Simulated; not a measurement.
# Al2O3 (R-3c): Ni_Al, q = −1, part 2 of 2

How does the lattice of Al2O3 (R-3c) respond to Ni_Al at charge −1, and which states lie at the filling edge? The model is a cell of 80 host atoms with 1 Al taken out and 1 Ni put in.

Plane-wave PAW DFT, PBEsol; relaxation and single points of a defect supercell at fixed charge in a uniform background.

So far: Set-up; Relaxing the atoms, PBEsol.

## 3. Single point

Level of this step: plane-wave PAW DFT, PBEsol; single point of a charged defect supercell on the structure relaxed with PBEsol; PAW set soft_1.

The relaxed structure is kept and the sampling changed to a 2×2×2 shifted mesh. This run also reports how far each state near the gap is spread, and the spin density at the nuclei.

The sampling is now a 2×2×2 shifted mesh.

qm1_M2.point/input.yaml reads:

```yaml
crystal:
  checkpoint: "../qm1_M2.relax.run"
  host: checkpoint
total_charge: -1
basis:
  ecutwfc: 420
  xc_grid: 2
hamiltonian:
  xc: pbesol
  pseudopotentials: { kind: paw, paw: { folder: soft_1 }, xc_functional: pbe }
kpoints:
  mp_grid: { grid: [2, 2, 2], shift: [0.5, 0.5, 0.5] }
magnetization:
  spin_polarized: true
  initial_magnetization: 2
  spin_locking: { lock_magnetization: hard }
scf:
  occupations: { method: fermi_dirac, width: 0.01 }
  max_iter: 80
output:
  forces: true
  eigenvalues: true
  charged_corrections:
    epsilon: [3.29, 3.29, 3.26]
    static_epsilon: [9.66, 9.66, 11.75]
    defect_position: [0.426023, 0.426023, 0.426023]
  eigenstates: { localisation: true }
  populations: true
  efg: {}
  band_densities: [{ bands: [v1, v1] }, { bands: [c1, c1] }]
  write_density: true
  write_potential: true
  volumetric_format: npy
checkpoint:
  read: "../qm1_M2.relax.run"
  write: "../qm1_M2.point.run"
  compress: false
  write_wavefunctions: false
  write_every: 100000
```

Run with:

```sh
> dft run input.yaml --threads 4 --pin off --max-ram 15073MiB --backend cpu --events-out ev --progress --plain --runs-dir out
```

Numbers of over 12 decimals in the logs are rounded to 6 here.

Output:

```text
[...]
Warning: at least one further symmetry operation maps every atom of the structure, as the run holds it, onto an atom to within 1.92e-5 (fractional), and is not used: to satisfy it, and what else the atoms miss by up to 2.00e-5, twice [...]
crystal.checkpoint: the structure is that of <dir>, a `relax` run, at its step 5: its result, under pbesol at a charge of -1 e; 80 atoms read, 1 with a starting moment; crystal.structure_sha256 for this input is
[...]
Crystal: 80 atoms, lattice volume = 684.717 Å³
Basis set: ecut = 420 eV, 13355 PW (Γ), exchange–correlation on 144×144×144 points (8 copies of the dense FFT grid, shifted against one another)
Bands: 281, of which v1, the nominal top of the filled ones, is band 200 counted from 1 (199 counted from 0)
Symmetry: 1 space group operations
[...]
k-points: 4 of 8 (time reversal used)
[...]
Stability of the state it starts from, as read at its close in the collinear treatment: not read negative (Ritz values of 1 − χ₀K, real part plus size of imaginary part, from 1.1 to 1.5, by its mixing steps under no symmetry); [...]
Starting moments: Σ|m| = 2 μB on 1 of 80 sites; this step starts from the density that it was given
[...]
iter 1 solved again at ethr=1.66e-7 eV; its pass at ethr=3.10e-3 eV (dr2=6.65e-4 eV) is discarded
[...]
SCF iter   6: F=-49095.739827 eV  HF=-49095.739827 eV  |F-HF|=2.04e-8  |Δ(HF+E_count)|=   2.11e-7  Δρ=2.28e-6 (↑1.79e-6 ↓2.28e-6)  dr2=8.21e-8  dr2_m=1.14e-9  M=2.000 μB ∫|m|=2.114 μB  ethr=2.50e-11  ⟨swp⟩=14.0  Hψ=15031  notcnv=0
SCF 1 converged in 6 iterations: F = -49095.739827 eV  dr2 = 8.21e-8
[...]
SCF converged after 6 iterations
[...]
Magnetization: 2.0000 μB (201.0000 up, 199.0000 down)
Absolute magnetization: 2.1099 μB (∫|ρ↑−ρ↓|, with the PAW one-centre terms)
[...]
Per-site moments (μB) at R_I (Å): [(-0.000593473, 0.779370), (1.514779, 0.812108), (3.1626558128782643e-5, 0.767213), [... 77 left out ...]
Free energy (F): -49095.739827 eV
[...]
Internal energy: -49095.739827 eV  (E = F + TS)
E sigma→0 (E₀):  -49095.739827 eV
Fermi energy:    10.681004 (↑ 11.826418, ↓ 10.663485) eV
[...]
--- Forces (eV/Å), atoms counted from 1 ---
  atom   1  Al     0.00031043    -0.00036347     0.00211497
  atom   2  Ni    -0.00067277     0.00049326    -0.01297985
  [... 15 atoms left out ...]
  atom  18  O     -0.00034969     0.00654961     0.00506637
  [... 1 atom left out ...]
  atom  20  O     -0.00704317     0.00588596     0.00164909
  [... 4 atoms left out ...]
  atom  25  O      0.00620582    -0.00318807     0.00465514
  atom  26  O      0.00835295     0.00416441     0.00092231
  [... 20 atoms left out ...]
  atom  47  O     -0.00612089    -0.00355210     0.00568747
  [... 1 atom left out ...]
  atom  49  O     -0.00053080    -0.00912470     0.00236074
  [... 3 atoms left out ...]
  atom  53  Al    -0.00242110     0.00270597     0.00457840
  [... 9 atoms left out ...]
  atom  63  Al    -0.00160101    -0.00303461     0.00453906
  [... 17 atoms left out ...]
  max |Σ_I F_I| component: 2.73e-5 eV/Å
--- PAW observables at the nuclei: V_zz in 10²¹ V/m², potentials from the cell's mean, atoms counted from 1 ---
  atom   1  Al V_zz =    +0.374737   η = 0.0009   by run symmetry: allowed
            electrostatic potential = -1231.613667 V   contact ρ = 10081.603028 e/Å³   contact ρ_s (e/Å³): all electrons -0.023882, valence -0.024135
  atom   2  Ni V_zz =    -0.274857   η = 0.0099   by run symmetry: allowed
[...]
atom  18  O  V_zz =    -3.670172   η = 0.5192   by run symmetry: allowed
[...]
atom  20  O  V_zz =    -3.711184   η = 0.5104   by run symmetry: allowed
[...]
atom  25  O  V_zz =    -3.670352   η = 0.5191   by run symmetry: allowed
[...]
atom  26  O  V_zz =    -3.711190   η = 0.5105   by run symmetry: allowed
[...]
atom  47  O  V_zz =    -3.669839   η = 0.5192   by run symmetry: allowed
[...]
atom  49  O  V_zz =    -3.710875   η = 0.5106   by run symmetry: allowed
[...]
atom  53  Al V_zz =    +0.475193   η = 0.5743   by run symmetry: allowed
[...]
atom  63  Al V_zz =    +0.474895   η = 0.5752   by run symmetry: allowed
[...]
F Makov-Payne    = n/a  (the rows are of the electrons' constant alone; dft place-levels tells what screens the charge)
[...]
--- Band table (eV; the first three rows and the last of 8) ---
[...]
[... further k-points left out ...]
--- Löwdin populations: 80 sites ---
  site symbol       q [e]    m [muB]
     0     Al      1.7906    -0.0030
     1     Ni     16.8389     1.4657
  [... 15 atoms left out ...]
    17      O      6.8019     0.0822
  [... 1 atom left out ...]
    19      O      6.8083     0.0889
  [... 4 atoms left out ...]
    24      O      6.8019     0.0822
    25      O      6.8083     0.0889
  [... 20 atoms left out ...]
    46      O      6.8019     0.0822
  [... 1 atom left out ...]
    48      O      6.8083     0.0889
  [... 3 atoms left out ...]
    52     Al      1.7753    -0.0019
  [... 9 atoms left out ...]
    62     Al      1.7753    -0.0019
  [... 17 atoms left out ...]
  spilling = 0.007831 (of n_electrons = 400.000000)
--- Band densities, each state counted as filled ---
  window                                       electrons  max residual (eV)  cut levels
  bands: [v1, v1]                    1.000000 + 1.000000             3.1e-4           0
  bands: [c1, c1]                    1.000000 + 1.000000             3.1e-4           0
```

Wall time 2.8 min (4 threads of Arm Neoverse V1, shared host); peak memory 4.1 GiB.

Reading the cycles: dr2 is the Hartree energy of the density residual (eV), the measure of convergence; HF is the Harris–Foulkes estimate of the energy, which meets the free energy F at convergence.

Under PBEsol at a 2×2×2 shifted mesh the largest force component on this structure is 0.01 eV/Å.

States next to the filling edge at the first k-point, on the run's own zero (eigenstates.tsv). The participation number counts the atoms that a state is spread over, of 80; bands count from 0.

```
spin  band  energy (eV)  occupation  participation  largest share on  share
down   193        7.477        1.00           17.1               O18   0.12
down   194        7.616        1.00           38.3               O26   0.05
down   195        7.631        1.00           31.5               O20   0.07
down   196        9.547        1.00            1.4               Ni2   0.85
down   197        9.555        1.00            1.4               Ni2   0.85
down   198        9.630        1.00            1.4               Ni2   0.85
down   199       11.703        0.00            1.8               Ni2   0.75
down   200       11.710        0.00            1.8               Ni2   0.74
down   201       13.980        0.00           79.3               O36   0.01
down   202       15.460        0.00           78.7               O15   0.01
down   203       16.486        0.00           66.0              Al12   0.02
  up   195        7.581        1.00           39.4               O20   0.05
  up   196        8.651        1.00            1.5               Ni2   0.81
  up   197        8.663        1.00            1.6               Ni2   0.80
  up   198        8.738        1.00            1.6               Ni2   0.80
  up   199        9.656        1.00            3.0               Ni2   0.56
  up   200        9.673        1.00            3.0               Ni2   0.55
  up   201       13.970        0.00           79.4               O36   0.01
  up   202       15.450        0.00           78.8               O38   0.01
  up   203       16.482        0.00           66.1              Al12   0.02
  up   204       16.623        0.00           61.1               O16   0.03
  up   205       16.724        0.00           72.0              Al31   0.02
```

Under PBEsol at the first k-point of a 2×2×2 shifted mesh, the highest filled state is spin up, spread over 3 of 80 atoms, and the lowest empty one, 2.03 eV above it, is spin down, spread over 2 of 80 atoms.

Löwdin populations of the atoms near the centre, and their excess over far atoms of the same element, which can also hold differences between inequivalent host sites (the log counts sites from 0):

```
atom  distance from the centre (Å)  electrons  excess
 Ni2                          0.01     16.839       -
 O49                          1.97      6.808   0.030
 O20                          1.98      6.808   0.030
 O26                          1.98      6.808   0.030
 O18                          2.06      6.802   0.024
 O47                          2.06      6.802   0.024
 O25                          2.06      6.802   0.024
 Al1                          2.60      1.791   0.036
```

The largest moments in the atoms' spheres: Ni2 1.51, O18 0.06, O47 0.06, O25 0.06, O20 0.06, O49 0.06 μB.

Contact couplings A = (2/3) μ0 ge μB gN μN ρs / (2S h), for each element's most abundant magnetic isotope:

```csv
atom,isotope,distance from the centre (Å),contact spin density (e/Å³),A (MHz)
Ni2,61Ni,0.01,-2.27,67.2
O26,17O,1.98,0.492,-22.1
O49,17O,1.97,0.492,-22.1
O20,17O,1.98,0.492,-22.1
O18,17O,2.06,0.485,-21.8
O25,17O,2.06,0.485,-21.8
O47,17O,2.06,0.485,-21.8
Al33,27Al,2.76,-0.0247,-2.1
Al53,27Al,2.76,-0.0247,-2.1
Al63,27Al,2.76,-0.0247,-2.1
```

Spin density in the ac plane at fractional y = 0.426, through the centre, with atoms of Ni and O and Al within 0.45 Å of it.

Ten even steps from '0' (0.0 e/Å³) to '9' (4.7 e/Å³), each cell a mean:
```
00000000000000000000000000000
00000000000000000000000000000
00000000000000000000000000000
00000000000000000000000000000
00000000000000000000000000000
00000000000000000000000000000
00000000000000000000000000000
00000000000000000000000000000
00000000000000000000000000000
00000000000000000000000000000
00000000000000000000000000000
00000000000000000000000000000
00000000000330000000000000000
00000000000395000000000000000
00000000000024000000000000000
00000000000000000000000000000
00000000000000000000000000000
00000000000000000000000000000
00000000000000000000000000000
00000000000000000000000000000
00000000000000000000000000000
00000000000000000000000000000
00000000000000000000000000000
00000000000000000000000000000
```
Columns run along a (10.3 Å), rows up along c (10.3 Å). Atoms in or near the plane, at fractional coordinates: Ni at (0.43, 0.43), O at (0.03, 0.22), O at (0.28, 0.13), Al at (0.42, 0.93), O at (0.03, 0.72), O at (0.27, 0.64), Al at (0.93, 0.43), O at (0.53, 0.21), O at (0.78, 0.13), Al at (0.93, 0.93), O at (0.53, 0.72), O at (0.78, 0.62).

Electrostatic potential energy in the ac plane at fractional y = 0.426, through the centre, with atoms of Ni and O and Al within 0.45 Å of it. With pseudopotentials it is smooth inside the atoms' cores, unlike the true potential.

Values in eV, 13 rows by 16 columns, each cell a mean:
```
  6  13  13  11   9  -2   8   2   6  13  13  11   9  -2   7   2
 -3  10  11   7   5   6   0   2  -3  10  11   7   5   6   0   2
  4  11  12   6  -4   2   8   2   5  10  12   5  -4   1   8   2
-16   7  12   6  -7   2   9  -9 -16   7  12   9  -3   2   8  -9
 -3   3   9   8 -18  -8  12  11  -4   3   9   8 -19 -11  11  11
 13  12  10  10   9   4  10  13  14  12  10  10   6  -3   8  12
 11  14  13  12  11  -6  -6  -1  12  14  13  11   9  -3   0   1
  0  12  12   9   9   2   0   4  -1  13  13   9   8   2   5   8
 -1  10  11   5  -1   5   4  -6  -1  12  12   5  -1   6   4  -2
 -2  11  12   9  -1  -1   8   0   2  12  13   9  -1  -1   8  -4
-19   1  11   7 -15  -1  10   0 -20   1  11   7 -15  -1  10   2
 11   9   9  10  -6 -13  11  13   9   8   9  10  -6 -14  10  13
 13  13  12  11   9   0   0   8  13  13  12  11   9   0   0   8
```
Columns run along a (10.3 Å; values clipped at the 3rd and 97th percentile), rows up along c (10.3 Å). Atoms in or near the plane, at fractional coordinates: Ni at (0.43, 0.43), O at (0.03, 0.22), O at (0.28, 0.13), Al at (0.42, 0.93), O at (0.03, 0.72), O at (0.27, 0.64), Al at (0.93, 0.43), O at (0.53, 0.21), O at (0.78, 0.13), Al at (0.93, 0.93), O at (0.53, 0.72), O at (0.78, 0.62).

Valence density in the ac plane at fractional y = 0.426, through the centre, with atoms of Ni and O and Al within 0.45 Å of it. It is the smooth field of the valence electrons, not physical close to the nuclei.

Ten steps, logarithmic in the rise over the least value, from '0' (0 e/Å³) to '9' (45 e/Å³), each cell a mean:
```
00000011000000000000111000000
00000011110000000000111100000
00000011110000000000012110000
00000001110000000000001110000
10000000000011100000000000111
21000011100012321000011000123
43100123210013442100122100124
44210124431001343200134421012
22210013442100122100024531000
00100001232100001100012332100
00000000011100000000000121100
00000000012321000000000000000
00000011014775100000111000000
00000011113798410000111100000
00000011111478520000012110000
00000001110123310000001110000
10000000000011110000000000111
21000001000012210000011000123
43100012210013442000122110124
44210023431002443200134421012
22210013442100133210024532000
00100001333100011100012332100
00000000122100000000000121100
00000000000000000000000000000
```
Columns run along a (10.3 Å), rows up along c (10.3 Å). Atoms in or near the plane, at fractional coordinates: Ni at (0.43, 0.43), O at (0.03, 0.22), O at (0.28, 0.13), Al at (0.42, 0.93), O at (0.03, 0.72), O at (0.27, 0.64), Al at (0.93, 0.43), O at (0.53, 0.21), O at (0.78, 0.13), Al at (0.93, 0.93), O at (0.53, 0.72), O at (0.78, 0.62).

## 4. Results

```json
{
  "charge": "−1",
  "total moment": "2.00 μB, locked in the input",
  "energy gained in the first finished relaxation of this state as set up": "2.66 eV, from the randomly displaced start",
  "largest displacement from the ideal sites": "0.11 Å",
  "neighbours of Ni2": "O 1.97, O 1.97, O 1.97, O 2.07, O 2.07, O 2.07 Å",
  "correction by place-levels, image charge and alignment (PBEsol)": "0.13 eV",
  "move of Ni2 off its site": "0.01 Å",
  "highest filled state at the first k-point": "spin up, spread over 3 of 80 atoms",
  "lowest empty state at the first k-point": "2.03 eV above it, spin down, spread over 2 of 80 atoms",
  "largest moment in an atom's sphere": "1.51 μB on Ni2",
  "largest contact hyperfine coupling": "67 MHz (61Ni, Ni2)"
}
```

At charge −1 the cell relaxes by 2.66 eV from its start (a figure that depends in part on that start) in its first finished relaxation; after the last one (PBEsol) atoms stand up to 0.11 Å from the ideal sites; at the first k-point the highest filled state is spread over 3 of 80 atoms and the lowest empty one lies 2.03 eV above it. place-levels (PBEsol) holds charge −1 at 2 μB (lowest) and 0 μB (1.04 eV over the lowest), and puts (0/−1) at 2.15 eV and (−1/−2) at 5.57 eV above the valence top, with a gap of 6.04 eV. The energy fell by 2.657 eV from the randomly displaced start; against the sites as typed, O20 ends farthest off, by 0.11 Å, once the mean shift is taken out. Against a neutral run at the same places, place-levels reads the difference in charge as narrow (1.33 Å where it is widest against the cell, wide from 1.36 Å); the carrier so read can be that of either run. Keep in mind: PBEsol makes the gap too small and tends to spread out bound carriers.

[Logs are printed without paths, hosts, clocks, repeated set-up lines and the standing remarks that a program may print on its own settings, such as how far it seeks lower states.]

[Hosts, paths, dates, database ids (printed as entryN), source tags and the programs' standing remarks are cut or masked in the printed files.]

[A defect's name tells the site on which it was built; relaxed atoms can leave that site.]

[For some hosts the program warned that the k-mesh of the response run may be too coarse for force constants and the static dielectric constant; such warnings are not shown here.]
